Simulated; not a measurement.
# From HSE06 to G0W0: CaTiO3 (Perovskite)

How far does one-shot GW move the HSE06 gap of CaTiO3 (Perovskite)?

Calculated with the unnamed code; HSE06, then G0W0 on it, plane waves, PAW.

In doubt: masses and optical values from hybrid runs of this build are listed as unsure (step 3), which bears on the screening that GW takes from such a start.

**1. The structure**

Symmetry: Pnma, No. 62, orthorhombic system. Conventional cell: a = 5.440 Å, b = 7.639 Å, c = 5.380 Å, α = 90.00°, β = 90.00°, γ = 90.00°. Ca has 10 O at 2.36 to 3.05 Å nearest. Ti has 6 O at 1.95 to 1.96 Å nearest. O has 2 Ti at 1.95 Å and 4 Ca at 2.36 to 3.05 Å nearest. Nearest to O lie 2 Ti at 1.96 Å and 3 Ca at 2.38 to 2.66 Å. Farther neighbours and most contacts between anions are not listed.

The cell and positions come from the Crystallography Open Database and are kept as given unless a step says otherwise. The default PAW set here is soft_2. Its files were made with PBE.

**2. The starting point: HSE06**

HSE06 mixes in a quarter of exact exchange at short range.

This step: DFT, HSE06, plane waves, PAW.

Input file input.yaml:

```yaml
crystal:
  lattice:
    - [5.44, 0.0, 0.0]
    - [0.0, 7.639, 0.0]
    - [0.0, 0.0, 5.38]
  atoms:
    - { symbol: Ca, position: [0.0356, 0.25, 0.00648] }
    - { symbol: Ca, position: [0.9644, 0.75, 0.99352] }
    - { symbol: Ca, position: [0.4644, 0.75, 0.50648] }
    - { symbol: Ca, position: [0.5356, 0.25, 0.49352] }
    - { symbol: Ti, position: [0.5, 0.0, 0.0] }
    - { symbol: Ti, position: [0.5, 0.5, 0.0] }
    - { symbol: Ti, position: [0.0, 0.0, 0.5] }
    - { symbol: Ti, position: [0.0, 0.5, 0.5] }
    - { symbol: O, position: [0.9839, 0.25, 0.5711] }
    - { symbol: O, position: [0.0161, 0.75, 0.4289] }
    - { symbol: O, position: [0.5161, 0.75, 0.0711] }
    - { symbol: O, position: [0.4839, 0.25, 0.9289] }
    - { symbol: O, position: [0.2888, 0.0373, 0.2897] }
    - { symbol: O, position: [0.7112, 0.5373, 0.7103] }
    - { symbol: O, position: [0.2112, 0.9627, 0.7897] }
    - { symbol: O, position: [0.7888, 0.4627, 0.2103] }
    - { symbol: O, position: [0.7112, 0.9627, 0.7103] }
    - { symbol: O, position: [0.2888, 0.4627, 0.2897] }
    - { symbol: O, position: [0.7888, 0.0373, 0.2103] }
    - { symbol: O, position: [0.2112, 0.5373, 0.7897] }
kpoints:
  mp_grid: { grid: [4, 2, 4] }
  band_path:
    path:
      - [0.0, 0.0, 0.0]
      - [0.5, 0.0, 0.0]
      - [0.5, 0.5, 0.0]
      - [0.0, 0.5, 0.0]
      - [0.0, 0.0, 0.5]
      - [0.5, 0.0, 0.5]
      - [0.5, 0.5, 0.5]
      - [0.0, 0.5, 0.5]
    npoints: 1
hamiltonian:
  xc: hse06
scf:
  occupations: { method: fixed }
  n_extra_bands: 10
output:
  eigenvalues: true
```

Started as:

```
dft run input.yaml --threads 24 --pin off --max-ram 82944MiB --backend cuda --events-out ev --progress --plain --runs-dir out --devices 1 --max-vram 78GiB
```

Numbers of over 12 decimals in the logs are rounded to 6 here.

What it wrote:

```text
scf.n_extra_bands = 10 over 80 filled bands (N_el = 160.0): the run solves 90 bands
GPUs: using 1 of 1 available (devices: 1).
Engine: dft, aarch64-unknown-linux-gnu
Pseudopotentials: kind: paw
Pseudopotential: Ca, paw, valence charge 10, recommended cutoff 420 eV (normal), Ca.paw
Pseudopotential: Ti, paw, valence charge 12, recommended cutoff 420 eV (normal), Ti.paw
Pseudopotential: O, paw, valence charge 6, recommended cutoff 420 eV (normal), O.paw
Functional definition: HSE06
  parameter a = 0.25
  parameter omega = 0.11/bohr
  exchange = pbe_x - a*pbe_x_sr(omega) + a*exact_x_sr(omega)
  correlation = pbe_c
davidson cushion auto → on  (no smearing: the cushion is to keep the highest requested band from converging to the state above it; pin scf.eigensolver.cushion to override)
[...]
Crystal: 20 atoms, lattice volume = 223.572 Å³
Basis set: ecut = 420 eV, 4351 PW (Γ)
Bands: 90, of which v1, the nominal top of the filled ones, is band 80 counted from 1 (79 counted from 0)
Symmetry: 8 space group operations
Space group: Pnma (ITA 62), of the structure as read, at distance tolerance 6.1e-5 Å
k-points: 18 of 32
Non-local potential: Ca, projectors of the file, l = 0: 3, l = 1: 2, l = 2: 2
Non-local potential: Ti, projectors of the file, l = 0: 3, l = 1: 2, l = 2: 3, l = 3: 1
Non-local potential: O, projectors of the file, l = 0: 2, l = 1: 2, l = 2: 1
PAW form: soft (Blöchl's): semilocal exchange-correlation on the pseudo side does not see the compensation charge
PAW frozen core: Ca, regenerated for the run's functional, and the local potential with it (the file was generated under x = pbe(κ = 0.804, μ = 0.219515), c = pbe(β = 0.066725))
PAW frozen core: Ti, regenerated for the run's functional, and the local potential with it (the file was generated under x = pbe(κ = 0.804, μ = 0.219515), c = pbe(β = 0.066725))
PAW frozen core: O, regenerated for the run's functional, and the local potential with it (the file was generated under x = pbe(κ = 0.804, μ = 0.219515), c = pbe(β = 0.066725))
PAW one-centre angular grid: Ca, 110 points (default); XC on 64 Gauss nodes
PAW one-centre angular grid: Ti, 590 points (default); XC on 64 Gauss nodes
PAW one-centre angular grid: O, 110 points (default); XC on 96 Gauss nodes
Initial density: superposition of atomic densities (neutral atoms: chi_scale 0, normalization atom), corrected by the library's trained network
Initial wavefunctions: pseudopotential atomic-orbital guess
[...]
Functional: x = pbe(κ = 0.804, μ = 0.219515), c = pbe(β = 0.066725), warm-up for x = pbe(κ = 0.804, μ = 0.219515) + 0.25 (exact − pbe) at short range (hse, ω = 0.207870 Å⁻¹), c = pbe(β = 0.066725); HSE06 as pw.x's `hse` composes it (authors' and Libxc's form: `xc: wpbeh`)
SCF iter   1: F=—  HF=-24108.488554 eV  |F-HF|=—  |Δ(HF+E_count)|=         —  Δρ=1.44e-3  dr2=2.85e-3  ethr=1.77e-3  ⟨swp⟩=7.7  Hψ=8111  notcnv=0
preconditioner: auto → none  [insulator: Δε(μ)=2.413 eV  Ē_g=11.899 eV  n_scr=58 (ndim 8)  ℏωp=27.2 eV  f_vac=0.000]
SCF iter   2: F=—  HF=-24108.500638 eV  |F-HF|=—  |Δ(HF+E_count)|=   1.21e-2  Δρ=8.86e-4  dr2=1.37e-3  ethr=1.78e-6  ⟨swp⟩=6.8  Hψ=7223  notcnv=0  defer=1
SCF iter   3: F=-24108.501029 eV  HF=-24108.500621 eV  |F-HF|=4.08e-4  |Δ(HF+E_count)|=   1.73e-5  Δρ=4.36e-4  dr2=1.80e-4  ethr=8.59e-7  ⟨swp⟩=3.1  Hψ=4226  notcnv=0
SCF 1 stopped early in 3 iterations: F = -24108.501029 eV  dr2 = 1.80e-4
  greatest PAW one-centre occupation: 0.999 electrons in one spin orbital (limit 2), on the Ti atom at site 7 (counted from 0), in its partial waves of l = 0
[...]
hybrid outer 1: dexx = +1.586e-1 eV, tail = 6.86e-4 eV
[...]
SCF 3 converged in 5 iterations: F = -24108.187077 eV  dr2 = 4.37e-8
hybrid outer 2: dexx = +1.487e-5 eV, tail = 2.12e-7 eV, Δε = 6.61e-3 eV (about 1.55e-4 eV left of the loop's levels)
[...]
Stability not checked: this state was not tested for a lower state beside it, because the functional holds exact exchange (a hybrid, or Hartree-Fock), whose exchange loop this test does not read (fock_operator; see scf.lower_state_search)
Free energy (F): -24108.187077 eV
Frozen-core exchange: fock
Harris-Foulkes:  -24108.187077 eV  (|F-HF|=3.65e-9)
Internal energy: -24108.187077 eV  (E = F + TS)
E sigma→0 (E₀):  -24108.187077 eV
Fermi energy:    8.030600 eV
--- Per-component energies (eV) ---
  E_band       = -1426.823450
  E_kinetic    = 4332.567797
  E_local      = -9422.728601  (includes V_loc(G=0)·N_el)
  E_nonlocal   = 809.572092
  E_hartree    = 3431.002507
  E_xc         = -1477.763910
  E_vxc        = -1850.426554  (∫ρ·V_xc dr)
  E_exx        = -508.109627  (= α·E_x^exact, valence–valence)
  E_paw        = -9363.345348  (= ΣΔE_a)
  E_vpaw       = -1141.618191  (= ΣTr[D̂ρ^β])
  E_aug_tail   = 0.029895  (compensation charges beyond the density's cutoff)
  E_ewald      = -11907.795309
  E_core_change = -1.616572  (= ΣΔE_core)
  E_smearing   = -0.000000  (= −TS)
  E_closure    = -0.000000  (closes the sum)
  Σ components = -24108.187077   (vs F -24108.187077, Δ=-3.64e-12)
--- Band table (eV; the first three rows and the last of 18) ---
  k-point 0: bands = ["-52.3098", "-52.3079", "-52.3061", "-52.3042", "-32.3612", "-32.3535", "-32.3421", "-32.3339", "-27.0040", "-27.0031", "-26.9886", "-26.9830", "-26.9824", "-26.9767", "-26.9238", "-26.9099", "-26.9060", "-26.9050", "-26.9050", "-26.8948", "-12.5582", "-12.3149", "-12.2716", "-12.2085", "-12.2061", "-12.1185", "-11.9835", "-11.9731", "-11.9411", "-11.9374", "-11.9255", "-11.8816", "-10.7818", "- [...]
  k-point 1: bands = ["-52.3093", "-52.3074", "-52.3066", "-52.3047", "-32.3586", "-32.3506", "-32.3450", "-32.3365", "-27.0027", "-27.0019", "-26.9765", "-26.9721", "-26.9712", "-26.9687", "-26.9266", "-26.9209", "-26.9171", "-26.9166", "-26.9067", "-26.9022", "-12.4808", "-12.3745", "-12.2566", "-12.1771", "-12.1734", "-12.1566", "-12.1369", "-12.0404", "-11.9562", "-11.9494", "-11.9429", "-11.8903", "-10.4523", "- [...]
  k-point 2: bands = ["-52.3080", "-52.3080", "-52.3060", "-52.3060", "-32.3523", "-32.3523", "-32.3431", "-32.3431", "-27.0017", "-27.0017", "-26.9482", "-26.9482", "-26.9455", "-26.9455", "-26.9449", "-26.9449", "-26.9438", "-26.9438", "-26.9080", "-26.9080", "-12.3633", "-12.3633", "-12.3135", "-12.3135", "-12.1678", "-12.1678", "-12.0844", "-12.0844", "-12.0122", "-12.0122", "-11.9143", "-11.9143", "-9.9064", "-9 [...]
  k-point 17: bands = ["-52.3070", "-52.3070", "-52.3070", "-52.3070", "-32.3478", "-32.3478", "-32.3478", "-32.3478", "-26.9909", "-26.9909", "-26.9909", "-26.9909", "-26.9552", "-26.9552", "-26.9552", "-26.9552", "-26.8997", "-26.8997", "-26.8997", "-26.8997", "-12.4460", "-12.4460", "-12.4460", "-12.4460", "-12.0986", "-12.0986", "-12.0986", "-12.0986", "-11.9118", "-11.9118", "-11.9118", "-11.9118", "-9.7443", "- [...]
```

Wall time 15 s (1 × NVIDIA GB200 (shared by 2 runs) with 24 threads of Arm Neoverse V2, shared host); peak memory 2.2 GiB.

Reading the cycles: dr2 is the Hartree energy of the density residual (eV), the measure of convergence; HF is the Harris–Foulkes estimate of the energy, which meets the free energy F at convergence.

Numbers from this step:

```
gap                     : 3.914 eV
valence top at          : Γ
conduction bottom at    : Γ
least direct gap        : 3.914 eV
exact-exchange fraction : 0.25
```

Over mesh and listed points the gap is 3.914 eV, direct, at k = Γ.

**3. One-shot GW**

G0W0 replaces the xc potential by a self-energy built once from the orbitals of the start. Levels are corrected in the window of bands that the input names, at points of the mesh.

This step: G0W0 on HSE06, plane waves, PAW.

input.yaml: that of step 2 with these lines changed.

```diff
@@ -28,13 +28,2 @@
   mp_grid: { grid: [4, 2, 4] }
-  band_path:
-    path:
-      - [0.0, 0.0, 0.0]
-      - [0.5, 0.0, 0.0]
-      - [0.5, 0.5, 0.0]
-      - [0.0, 0.5, 0.0]
-      - [0.0, 0.0, 0.5]
-      - [0.5, 0.0, 0.5]
-      - [0.5, 0.5, 0.5]
-      - [0.0, 0.5, 0.5]
-    npoints: 1
 hamiltonian:
@@ -43,4 +32,7 @@
   occupations: { method: fixed }
-  n_extra_bands: 10
-output:
-  eigenvalues: true
+gw:
+  n_empty_bands: 433
+  ecut_chi: 90
+  qp_bands: [v4, c4]
+  qp_kpoints: band_edges
+  screening: { model: contour_deformation }
```

What it wrote:

```text
GPUs: using 1 of 1 available (devices: 1).
[...]
Crystal: 20 atoms, lattice volume = 223.572 Å³
Basis set: ecut = 420 eV, 4351 PW (Γ)
Bands: 100, of which v1, the nominal top of the filled ones, is band 80 counted from 1 (79 counted from 0)
[... 1 set-up line as in the run before ...]
[...]
k-points: 18 of 32
[...]
SCF iter   1: F=—  HF=-24108.495568 eV  |F-HF|=—  |Δ(HF+E_count)|=         —  Δρ=1.29e-3  dr2=2.39e-3  ethr=1.77e-3  ⟨swp⟩=11.7  Hψ=8717  notcnv=0
[...]
SCF iter   3: F=-24108.500819 eV  HF=-24108.500694 eV  |F-HF|=1.25e-4  |Δ(HF+E_count)|=   2.85e-5  Δρ=5.35e-4  dr2=4.56e-4  ethr=1.50e-6  ⟨swp⟩=4.0  Hψ=4596  notcnv=0
SCF 1 stopped early in 3 iterations: F = -24108.500819 eV  dr2 = 4.56e-4
[...]
Exchange kernel: α = 0.2500, screened, ω = 0.2079 Å⁻¹, Wigner–Seitz truncation, v(0) = 1040.7890 eV·Å³, q-mesh 4×2×4, nearest image of the exchange supercell L = 15.28 Å, pair-density grid 30×40×30, without the augmentation charges, whose exchange is taken in its separable form by FFT convolution over the k-point mesh (sized by the pseudopotential files, 40×54×36 at the most), smooth part of the exact exchange by density-matrix convolution in up to 6.41 GiB of GPU memory as planned if the GPU has room (build and FFT work areas not counted)
Frozen-core exchange: fock
[...]
hybrid outer 1: dexx = +1.380e-1 eV, tail = 3.61e-4 eV
[...]
SCF 3 converged in 4 iterations: F = -24108.187078 eV  dr2 = 6.82e-8
[...]
10    84     13.0137   -13.4430    -5.9839   -20.3739  0.7618    13.9737    13.9607  root
    11    77      7.6343   -25.6169     4.4736   -21.5361  0.7655     8.0252     8.0271  root
    11    78      7.6343   -25.6169     4.4736   -21.5361  0.7655     8.0252     8.0271  root
    11    79      7.7755   -25.6319     4.4332   -21.5965  0.7667     8.1714     8.1733  root
    11    80      7.7755   -25.6319     4.4332   -21.5965  0.7667     8.1714     8.1733  root
    11    81     13.0954   -13.3588    -6.0834   -20.3808  0.7603    14.0471    14.0340  root
    11    82     13.0954   -13.3588    -6.0834   -20.3808  0.7603    14.0471    14.0340  root
    11    83     13.1308   -13.4487    -6.0563   -20.4492  0.7600    14.0882    14.0750  root
    11    84     13.1308   -13.4487    -6.0563   -20.4492  0.7600    14.0882    14.0750  root
    12    77      7.5669   -25.7875     4.3643   -21.8333  0.7690     7.9749     7.9770  root
    12    78      7.5669   -25.7875     4.3643   -21.8333  0.7690     7.9749     7.9770  root
    12    79      7.7798   -25.7585     4.4486   -21.7146  0.7664     8.1825     8.1845  root
    12    80      7.7798   -25.7585     4.4486   -21.7146  0.7664     8.1825     8.1845  root
    12    81     12.8902   -13.3194    -5.9387   -20.2061  0.7640    13.8510    13.8382  root
    12    82     12.8902   -13.3194    -5.9387   -20.2061  0.7640    13.8510    13.8382  root
    12    83     13.0450   -13.5542    -6.0061   -20.5154  0.7604    14.0135    14.0001  root
    12    84     13.0450   -13.5542    -6.0061   -20.5154  0.7604    14.0135    14.0001  root
    13    77      7.5239   -25.9226     4.2576   -22.0784  0.7724     7.9352     7.9372  root
    13    78      7.5239   -25.9226     4.2576   -22.0784  0.7724     7.9352     7.9372  root
    13    79      7.8938   -25.7517     4.4718   -21.6901  0.7668     8.3019     8.3039  root
    13    80      7.8938   -25.7517     4.4718   -21.6901  0.7668     8.3019     8.3039  root
    13    81     12.3614   -12.8296    -5.9667   -19.7237  0.7711    13.3002    13.2888  root
    13    82     12.3614   -12.8296    -5.9667   -19.7237  0.7711    13.3002    13.2888  root
    13    83     13.4136   -13.7901    -6.1134   -20.8632  0.7544    14.3879    14.3733  root
    13    84     13.4136   -13.7901    -6.1134   -20.8632  0.7544    14.3879    14.3733  root
    14    77      7.7080   -26.1574     4.3416   -22.2444  0.7732     8.1346     8.1366  root
    14    78      7.7080   -26.1574     4.3416   -22.2444  0.7732     8.1346     8.1366  root
    14    79      8.0123   -25.8576     4.4722   -21.8069  0.7672     8.4317     8.4339  root
    14    80      8.0123   -25.8576     4.4722   -21.8069  0.7672     8.4317     8.4339  root
    14    81     12.0891   -12.4776    -6.0492   -19.4403  0.7744    13.0133    13.0025  root
    14    82     12.0891   -12.4776    -6.0492   -19.4403  0.7744    13.0133    13.0025  root
    14    83     13.3959   -14.3073    -6.0054   -21.3508  0.7597    14.4500    14.4339  root
    14    84     13.3959   -14.3073    -6.0054   -21.3508  0.7597    14.4500    14.4339  root
    15    77      7.6842   -25.6961     4.4751   -21.6187  0.7657     8.0800     8.0820  root
    15    78      7.6842   -25.6961     4.4751   -21.6187  0.7657     8.0800     8.0820  root
    15    79      7.6842   -25.6961     4.4751   -21.6187  0.7657     8.0800     8.0820  root
    15    80      7.6842   -25.6961     4.4751   -21.6187  0.7657     8.0800     8.0820  root
    15    81     13.3892   -13.1911    -6.2352   -20.3461  0.7569    14.3222    14.3089  root
    15    82     13.3892   -13.1911    -6.2352   -20.3461  0.7569    14.3222    14.3089  root
    15    83     13.3892   -13.1911    -6.2352   -20.3461  0.7569    14.3222    14.3089  root
[...]
16    81     13.1153   -13.4283    -6.0551   -20.4273  0.7602    14.0724    14.0591  root
    16    82     13.1153   -13.4283    -6.0551   -20.4273  0.7602    14.0724    14.0591  root
    16    83     13.1153   -13.4283    -6.0551   -20.4273  0.7602    14.0724    14.0591  root
    16    84     13.1153   -13.4283    -6.0551   -20.4273  0.7602    14.0724    14.0591  root
    17    77      7.6760   -25.5663     4.4584   -21.4972  0.7654     8.0633     8.0653  root
    17    78      7.6760   -25.5663     4.4584   -21.4972  0.7654     8.0633     8.0653  root
    17    79      7.6760   -25.5663     4.4584   -21.4972  0.7654     8.0633     8.0653  root
    17    80      7.6760   -25.5663     4.4584   -21.4972  0.7654     8.0633     8.0653  root
    17    81     12.9902   -13.5362    -5.9919   -20.4799  0.7614    13.9551    13.9419  root
    17    82     12.9902   -13.5362    -5.9919   -20.4799  0.7614    13.9551    13.9419  root
    17    83     12.9902   -13.5362    -5.9919   -20.4799  0.7614    13.9551    13.9419  root
    17    84     12.9902   -13.5362    -5.9919   -20.4799  0.7614    13.9551    13.9419  root
```

Run time: 65 s. Hardware: 1 × NVIDIA GB200 (shared by 2 runs) with 24 threads; peak memory 3.8 GiB; 3.2 min of CPU time.

This step gave:

```
bands summed                                    : 513
RPA ε∞ on this mesh (eigenvalues)               : 4.405, 4.432, 4.512
plane waves in the screening matrix             : 427
q-points in the mesh                            : 32
G0W0 gap over the corrected points              : 4.365 eV
k of the valence top                            : 0, 0, 0
k of the conduction bottom                      : 0, 0, 0
starting gap on the mesh                        : 3.914 eV
Z at the valence top                            : 0.7753
Z at the conduction bottom                      : 0.7783
least direct G0W0 gap over the corrected points : 4.365 eV
```

Over all 18 irreducible mesh points the G0W0 gap is 4.365 eV, direct, at k = Γ. The HSE06 gap of this run on the mesh is 3.914 eV. The two states that bound the G0W0 gap lie that far apart at the start, so the correction of the gap is 4.365 − 3.914 = +0.451 eV.

Labels follow the order of the start: v1 is the top filled band, c1 the lowest empty one; levels that stay degenerate share a row, the window can cut a multiplet, doubted levels are not marked in this list, bands outside the window were not corrected, and the list may be a part of the corrected levels. The levels before and after the correction (eV, zero at the valence-band top of each column):

```csv
,conduction bottom,valence top
HSE06,3.91,0.00
G0W0,4.37,0.00
```

```csv
,level,occupation,energy (eV)
HSE06,Γ v4,2,-0.090
HSE06,Γ v3,2,-0.081
HSE06,Γ v2,2,-0.031
HSE06,Γ v1,2,0.000
HSE06,Γ c1,0,3.914
HSE06,Γ c2,0,3.938
HSE06,Γ c3,0,4.022
HSE06,Γ c4,0,4.184
G0W0,Γ v4,2,-0.098
G0W0,Γ v3,2,-0.115
G0W0,Γ v2,2,-0.040
G0W0,Γ v1,2,0.000
G0W0,Γ c1,0,4.365
G0W0,Γ c2,0,4.390
G0W0,Γ c3,0,4.472
G0W0,Γ c4,0,4.642
```

The parts of the quasiparticle energy for the two states that bound the G0W0 gap, in eV on the run's own scale (QP = start + Σx + Σc − Vxc, with Σc at the quasiparticle energy):

```csv
edge,k,band,start,Σx,Σc,Vxc,Z,QP
valence top,Γ,80,8.031,−26.319,4.288,−22.487,0.775,8.487
conduction bottom,Γ,81,11.944,−12.462,−5.808,−19.178,0.778,12.853
```

For a hybrid start, Vxc holds its share of exact exchange.

**4. The runs together**

Each gap is the least one over the points named; times are wall times on shared hosts, not benchmarks. A G0W0 time includes the run's own self-consistent start. Runs with listed points see these and the mesh alone, so an edge that moves elsewhere is missed.

```csv
level,mesh,"files, cutoff","bands summed, screening",points,gap (eV),valence top,conduction bottom,least direct gap (eV),time
HSE06,4×2×4,"soft_2 PAW, 420 eV",-,mesh and listed points,3.914,Γ,Γ,3.914,15 s
G0W0@HSE06,4×2×4,"soft_2 PAW, 420 eV","513, 90 eV",all 18 irreducible mesh points,4.365,Γ,Γ,4.365,65 s
```

**5. Summary of results**

| Item | Value |
| --- | --- |
| HSE06 gap over mesh and listed points | 3.914 eV, direct, at k = Γ |
| G0W0@HSE06 gap over all 18 irreducible mesh points | 4.365 eV, direct, at k = Γ |
| GW settings | 4×2×4 mesh, 433 empty bands, screening to 90 eV |
| known limits | finite bands, screening cutoff and k mesh; no spin-orbit coupling in G0W0 |

Over all 18 irreducible mesh points the G0W0 gap is 4.365 eV, direct, at k = Γ. The HSE06 gap of this run on the mesh is 3.914 eV. The two states that bound the G0W0 gap lie that far apart at the start, so the correction of the gap is 4.365 − 3.914 = +0.451 eV. The valence state moves by 8.487 − 8.031 = +0.456 eV and the conduction state by 12.853 − 11.944 = +0.909 eV, on the run's own scale; how far single levels stand from their limit in bands is not shown. Both edges that HSE06 shows over mesh and listed points lie at k points where levels were corrected. Levels at other points were not corrected, so a lower G0W0 gap elsewhere in the zone is not ruled out. No second run with other bands and screening cutoff is shown, so the distance to the basis limit is not known. On another start, G0W0@LDA runs of this series (4×2×4 mesh, soft_2 PAW; not shown as steps) give 4.274 eV with 233 bands and 45 eV, 4.039 eV with 513 bands and 90 eV and 4.057 eV with 1012 bands and 150 eV. The program doubts an edge level of G0W0@LDA with 233 bands (4×2×4, soft_2 PAW). G0W0 on other starts in this series, not shown as steps and not all at these settings: 4.039 eV on LDA (4×2×4, soft_2 PAW, 513 bands, 90 eV) and 4.629 eV on PBE0 (4×2×4, soft_2 PAW, 513 bands, 90 eV). The G0W0 runs are scalar-relativistic. No pair of G0W0 runs that differ in the mesh alone is shown (4×2×4 is a supercell whose nearest images lie 15 Å apart), so the error from the mesh is not known here. G0W0 is shown with one set of atomic data (soft_2 PAW), so the error from the files is not known here.

[Paths, hosts, dates, memory and timing lines, banners, echoed tables and standing remarks are left out of the program output.]

[Logs are printed without paths, hosts, clocks, repeated set-up lines and the standing remarks that a program may print on its own settings, such as how far it seeks lower states.]

[Runs of the session that timed out or met a known fault of the program may be left out.]

[Cells called generated may have been cut or substituted from an entry of the Crystallography Open Database or the Materials Project.]

[Hosts, paths, dates, database ids (printed as entryN), source tags and the programs' standing remarks are cut or masked in the printed files.]

[Where an RPA ε∞ is given, it is that of the G0W0 mesh and is not shown converged in it. Names of k-points follow the symmetry that the program found, which can be lower than the space group named. Band edges on a path are those of the sampled points; other points can move an edge, and change direct to indirect where valleys lie close.]

[Hybrid gaps are those of their k-mesh and are not shown converged in it.]
